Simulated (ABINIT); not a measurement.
LiCNO (R3m), treated twice.

```
Li C N O
1.0
     1.64399    0.94916    4.76205
    -1.64399    0.94916    4.76205
     0.00000   -1.89831    4.76205
Li C N O
1 1 1 1
Direct
  0.00526 0.00526 0.00526
  0.49746 0.49746 0.49746
  0.41396 0.41396 0.41396
  0.58333 0.58333 0.58333
```

The cell and positions are those that the Materials Project relaxed with its own functionals (PBE, PBE+U or r2SCAN), kept fixed.

The first (ABINIT, G0W0 on PBEsol, norm-conserving files, 4×4×4 mesh, 63 bands, screening to 130.6 eV, Godby-Needs plasmon pole) moved the gap on the mesh from 4.66 eV to 7.32 eV.

What gap does the second give (ABINIT, evGW0 on PBEsol, norm-conserving files, 4×4×4 mesh, 63 bands, screening to 130.6 eV, Godby-Needs plasmon pole, carried to self-consistency)?

7.65 eV, that is +0.33 eV from the first. Updating the levels in G widens the gap a little.

Wall times in the study that this comes from, which may hold more runs than are used here (ABINIT, PBEsol, LiCNO, 4 atoms, cutoff 37 Ha), all on 4 MPI ranks of Arm Neoverse V1, shared host:

| run | k-mesh | bands | screening cutoff | frequencies | runs | wall time |
| --- | --- | --- | --- | --- | --- | --- |
| SCF | 8×8×8 | – | – | – | 1 | 69 s |
| states at fixed density | 4×4×4 | 69 | – | – | 1 | 29 s |
| screening | 4×4×4 | 63 | 4.8 Ha | plasmon pole | 1 | 59 s |
| G0W0 self-energy | 4×4×4 | 63 | 4.8 Ha | plasmon pole | 1 | 8.2 s |
| evGW0 self-energy, one cycle | 4×4×4 | 63 | 4.8 Ha | plasmon pole | 3 | 3.1 to 3.2 min each |

Each time is that of one step. Some steps read the files of earlier runs, which need not all be listed here.

[Paths, hosts, dates, memory and timing lines, banners, echoed tables and standing remarks are left out of the program output.]

[Logs are printed without paths, hosts, clocks, repeated set-up lines and the standing remarks that a program may print on its own settings, such as how far it seeks lower states.]

[Runs of the session that timed out or met a known fault of the program may be left out.]

[Hosts, paths, dates, database ids (printed as entryN), source tags and the programs' standing remarks are cut or masked in the printed files.]

[G0W0 gaps are taken among the corrected bands and points alone; a level outside them can change the order at an edge.]

[Where the unnamed code stands beside ABINIT at settings called matched, ABINIT's density can come from a denser mesh and the files from another edition; pairs whose starting gaps differed by over 0.03 eV were left out, so agreement reads better than it is.]
